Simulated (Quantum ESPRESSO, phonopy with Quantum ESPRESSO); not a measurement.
# Local vibrational mode of hydrogen on a chlorine site in SrCl₂: the mass-defect frequency

Hydrogen on a chlorine site of SrCl₂ is about 35 times lighter than the atom it replaces, and it should vibrate at a frequency the host cannot carry. Such a mode shows in the infrared as a sharp line and is used to identify the impurity. To read a measured line, one first needs to know where it would lie if only the mass had changed. What remains is then the work of altered forces, together with any error in the computed host.

The host is the cubic fluorite phase, in which each Cl has four Sr neighbours at the corners of a tetrahedron. Its vibrations are computed, not measured.

| quantity | symbol | value | unit | origin |
| --- | --- | --- | --- | --- |
| mass of Cl | M | 35.45 | u | tabulated atomic mass |
| mass of H | m | 1.008 | u | tabulated atomic mass |
| upper edge of the host's (broadened) phonon density of states | ν~_max | 218 | cm⁻¹ | computed [1] |

[1] Computed: Quantum ESPRESSO runs, post-processed by phonopy 4.10.0, DFT PBE, scalar-relativistic, plane waves, GBRV ultrasoft pseudopotentials.

Constants: e = 1.6022×10⁻¹⁹ C; u = 1.6605×10⁻²⁷ kg; c = 2.9979×10⁸ m/s.

## A student's solution (contains a mistake)

*Hydrogen is so light that its neighbours hardly move. It vibrates in a rigid cage with the force constant of the chlorine it replaces, so the frequency rises as the square root of the mass ratio. The host frequencies end at 218 cm⁻¹, therefore*

ν̃ = 218 × √(35.45/1.008) = 1293 cm⁻¹

*This is far above the band, so the mode is local, as assumed.*

## The cage is not as stiff as the top of the band

The rigid cage is a good idea and the square root is right. The mistake is the frequency that was scaled. At the top of the band, neighbouring atoms move against one another, and their relative motion adds to the restoring force. An atom moving alone among fixed neighbours feels only its on-site force constant, which sets the mean square frequency of its site.

The case m = M would have exposed this. The student's formula then puts a chlorine atom in a rigid cage at the very top of the band, which is possible only if all the vibration of that site lies there. The partial density of states shows that it does not.

Partial phonon density of states of Cl, normalised, in eight equal bins (computed: Quantum ESPRESSO runs, post-processed by phonopy 4.10.0, DFT PBE, scalar-relativistic, plane waves, GBRV ultrasoft pseudopotentials):

| centre (cm⁻¹) | weight |
| --- | --- |
| 13.6 | 0.00283 |
| 40.8 | 0.0193 |
| 68.0 | 0.0810 |
| 95.2 | 0.139 |
| 122 | 0.192 |
| 150 | 0.180 |
| 177 | 0.307 |
| 204 | 0.0794 |

## From a changed mass to an equation for the mode

Let the mass on one site change by ΔM = −εM, with ε = 1 − m/M, and let all force constants stay as they are. The perturbation acts on three coordinates. On a site of cubic symmetry these decouple and are alike, so one equation serves for a threefold degenerate mode. With D the host's dynamical matrix and w the displacements multiplied by √M, the equation of motion is

(ω² − D) w = εω² w₀,

where the right-hand side acts on the impurity site only. Solving for w₀ gives

1 = εω² ∫ g(ω′) dω′/(ω² − ω′²),

with g the normalised partial density of states of the site. Above the band the integrand can be expanded:

1/ε = 1 + ⟨ω²⟩/ω² + ⟨ω⁴⟩/ω⁴ + …

The first term alone gives ω² = ⟨ω²⟩ε/(1 − ε). Since M⟨ω²⟩ is the on-site force constant Φ, the rigid cage gives ω² = Φ/m = ⟨ω²⟩M/m. Two terms give a quadratic equation, whose solution for a light impurity is close to

ω² ≈ ⟨ω²⟩M/m − ⟨ω²⟩ + ⟨ω⁴⟩/⟨ω²⟩.

The last two terms together are never negative, so moving neighbours raise the frequency above the rigid-cage value.

The exact equation also sets limits. Because 1/(1 − x) is convex, its average over g is at least its value at the average x, and the root cannot lie below the rigid-cage value. Putting all the weight at the band top gives the largest possible root, which is the student's formula. He had calculated an upper bound.

The slope of the same function gives the impurity's share p of the kinetic energy. With S(ω²) = ω²∫g dω′/(ω² − ω′²),

p = (1 − ε)/(ε²T), T = −dS/d ln ω².

For m/M → 0 this tends to one: the hydrogen moves and the lattice stands still.

## The working redone

The moments are trapezoidal integrals of ν̃²g and ν̃⁴g over the full curve. Their square root and fourth root are

ν̃₂ = 146.2 cm⁻¹, ν̃₄ = 154.9 cm⁻¹.

Sums over the eight bins reproduce them approximately.

The mass defect is

ε = 1 − 1.008/35.45 = 0.9716.

For the force constant, wavenumbers become angular frequencies through ω = 2πcν̃, with 1 cm⁻¹ = 100 m⁻¹:

ω₂ = 2π × 2.9979×10⁸ m/s × 100 × 146.2 m⁻¹ = 2.754×10¹³ s⁻¹

Mu = 35.45 × 1.6605×10⁻²⁷ kg = 5.886×10⁻²⁶ kg

Φ = 5.886×10⁻²⁶ × (2.754×10¹³)² × 10⁻²⁰/(1.6022×10⁻¹⁹) = 2.79 eV/Å²

The last factors convert N/m to eV/Å². The host's force constants, read directly, give a value about 2 % smaller, so the density of states itself leaves the frequencies below uncertain by about 1 %.

Rigid cage:

ν̃⁽⁰⁾ = ν̃₂√(M/m) = 146.2 × √(35.45/1.008) = 867.0 cm⁻¹

This replaces the student's 1293 cm⁻¹. It is 867.0/218 = 3.98 times the band top.

First term of the expansion:

ν̃⁽¹⁾ = ν̃₂√(ε/(1 − ε)) = 146.2 × √(0.9716/(1 − 0.9716)) = 855.1 cm⁻¹

Two terms:

(1/ε − 1)ν̃⁴ − ν̃₂²ν̃² − ν̃₄⁴ = 0

4(1/ε − 1)ν̃₄⁴ = 4 × (1/0.9716 − 1) × 154.9⁴ = 6.731×10⁷ cm⁻⁴

√(146.2⁴ + 6.731×10⁷) = √(5.242×10⁸) = 22890 cm⁻²

ν̃⁽²⁾ = √[(146.2² + 22890)/(2 × (1/0.9716 − 1))] = 870.2 cm⁻¹

| step | symbol | value | unit |
| --- | --- | --- | --- |
| root of the second moment ⟨ν̃²⟩ | ν~_2 | 146.2 | cm⁻¹ |
| fourth root of the fourth moment ⟨ν̃⁴⟩ | ν~_4 | 154.9 | cm⁻¹ |
| mass defect | ε | 0.9716 | – |
| on-site force constant | Φ | 2.79 | eV/Å² |
| rigid cage | ν~^(0) | 867.0 | cm⁻¹ |
| first term of the expansion | ν~^(1) | 855.1 | cm⁻¹ |
| two terms | ν~^(2) | 870.2 | cm⁻¹ |
| rigid-cage value over the top of the band | ν~^(0)/ν~_max | 3.98 | – |

## Against the full Green's function

The reference is the root of the unexpanded equation with the full partial density of states. Above the band S falls steadily towards one, so the root can be bracketed and found by bisection. Both sides use the same computed host, so the comparison tests the expansion and the numerical integration, not the model.

| quantity | estimate | reference | unit | estimate less reference |
| --- | --- | --- | --- | --- |
| rigid cage | 867.0 | 867.8 (a) | cm⁻¹ | −0.80 (−0.1 %) |
| first term | 855.1 | 867.8 (a) | cm⁻¹ | −13 (−1.5 %) |
| two terms | 870.2 | 867.8 (a) | cm⁻¹ | +2.4 (+0.3 %) |

(a) Root of the Green's-function equation with the full partial density of states, by bisection.

The first term is low because it contains the correction −⟨ω²⟩ but lacks the larger +⟨ω⁴⟩/⟨ω²⟩. The rigid cage omits both, and they largely cancel.

The two-term value raises a question about the reference. Every omitted term is positive, so this value must lie below the exact root, yet it lies 2.4 cm⁻¹ above. Rounding of ε and ν̃₂ accounts for at most about 1 cm⁻¹. The rest must come from the numerical integrals.

A likely cause, though a conjecture, is the normalisation of g. If its integral is N instead of one, the leading term becomes ω² = ⟨ω²⟩/(1/ε − N), and the denominator is only about 0.03. A shortfall of one or two parts in ten thousand would lower the root enough. The equivalent form

1/ε − 1 = ∫ g ω′² dω′/(ω² − ω′²)

avoids this sensitivity and is the better one to solve. The rigid cage's miss of −0.80 cm⁻¹ is therefore flattering. The two-term result puts it about 3 cm⁻¹ low, which is still a very small error.

## What the number means for real hydrogen

In the computed host, hydrogen that changed only the mass would vibrate near 870 cm⁻¹, about four times the top of the band. The rigid cage, the two-term result and the Green's-function root agree on this to within half a per cent.

That precision does not carry over to a real crystal. The frequency follows the square root of the on-site force constant, and a real impurity commonly changes that constant by tens of per cent. A hydride ion is smaller than the chloride ion it replaces and sits loosely in its cage, so softening is the likely direction. A force constant 30 % smaller would lower the mode by about 16 %, since √0.70 ≈ 0.84. The host brings an error of its own. PBE tends to make such a lattice too wide and its vibrations too soft, and no measured host frequency is used here to show by how much. If all host frequencies are too low by the same fraction, so is the mode: each per cent is worth 0.01 × 870 = 8.7 cm⁻¹. The true mass-only frequency then lies above 870 cm⁻¹, and a measured line below 870 cm⁻¹ shows less than the full softening.

The next calculation should place a hydride ion on a chlorine site in a supercell, relax the surrounding atoms and compute the force constants anew. It would most probably move the mode down. With the same functional it would not remove the host's own error, so the computed host frequencies should also be compared with measured ones before a measured line is read.

Measured cost of this study's runs, whether or not they are used above (Quantum ESPRESSO's pw.x, PBE, SrCl2, cutoff 40 Ry), on shared hosts:

| run | atoms | k-mesh | supercell | hardware | runs | wall time |
| --- | --- | --- | --- | --- | --- | --- |
| SCF | 3 | 4×4×4 | – | 8 MPI ranks of Arm Neoverse V2 | 1 | 2.6 s |
| cell relaxation | 3 | 6×6×6 | – | 8 MPI ranks of Arm Neoverse V2 | 1 | 17 s |
| SCF | 3 | 8×8×8 | – | 8 MPI ranks of Arm Neoverse V2 | 6 | 6.2 to 7.8 s each |
| SCF | 24 in the unit cell | 2×2×2 | 2×2×2 | 4 MPI ranks of Arm Neoverse V2 | 7 | 4.5 to 5.2 min each |

[Starting structures of one or more of these runs were taken from the Crystallography Open Database.]

[This study's Quantum ESPRESSO runs used version 7.5.]
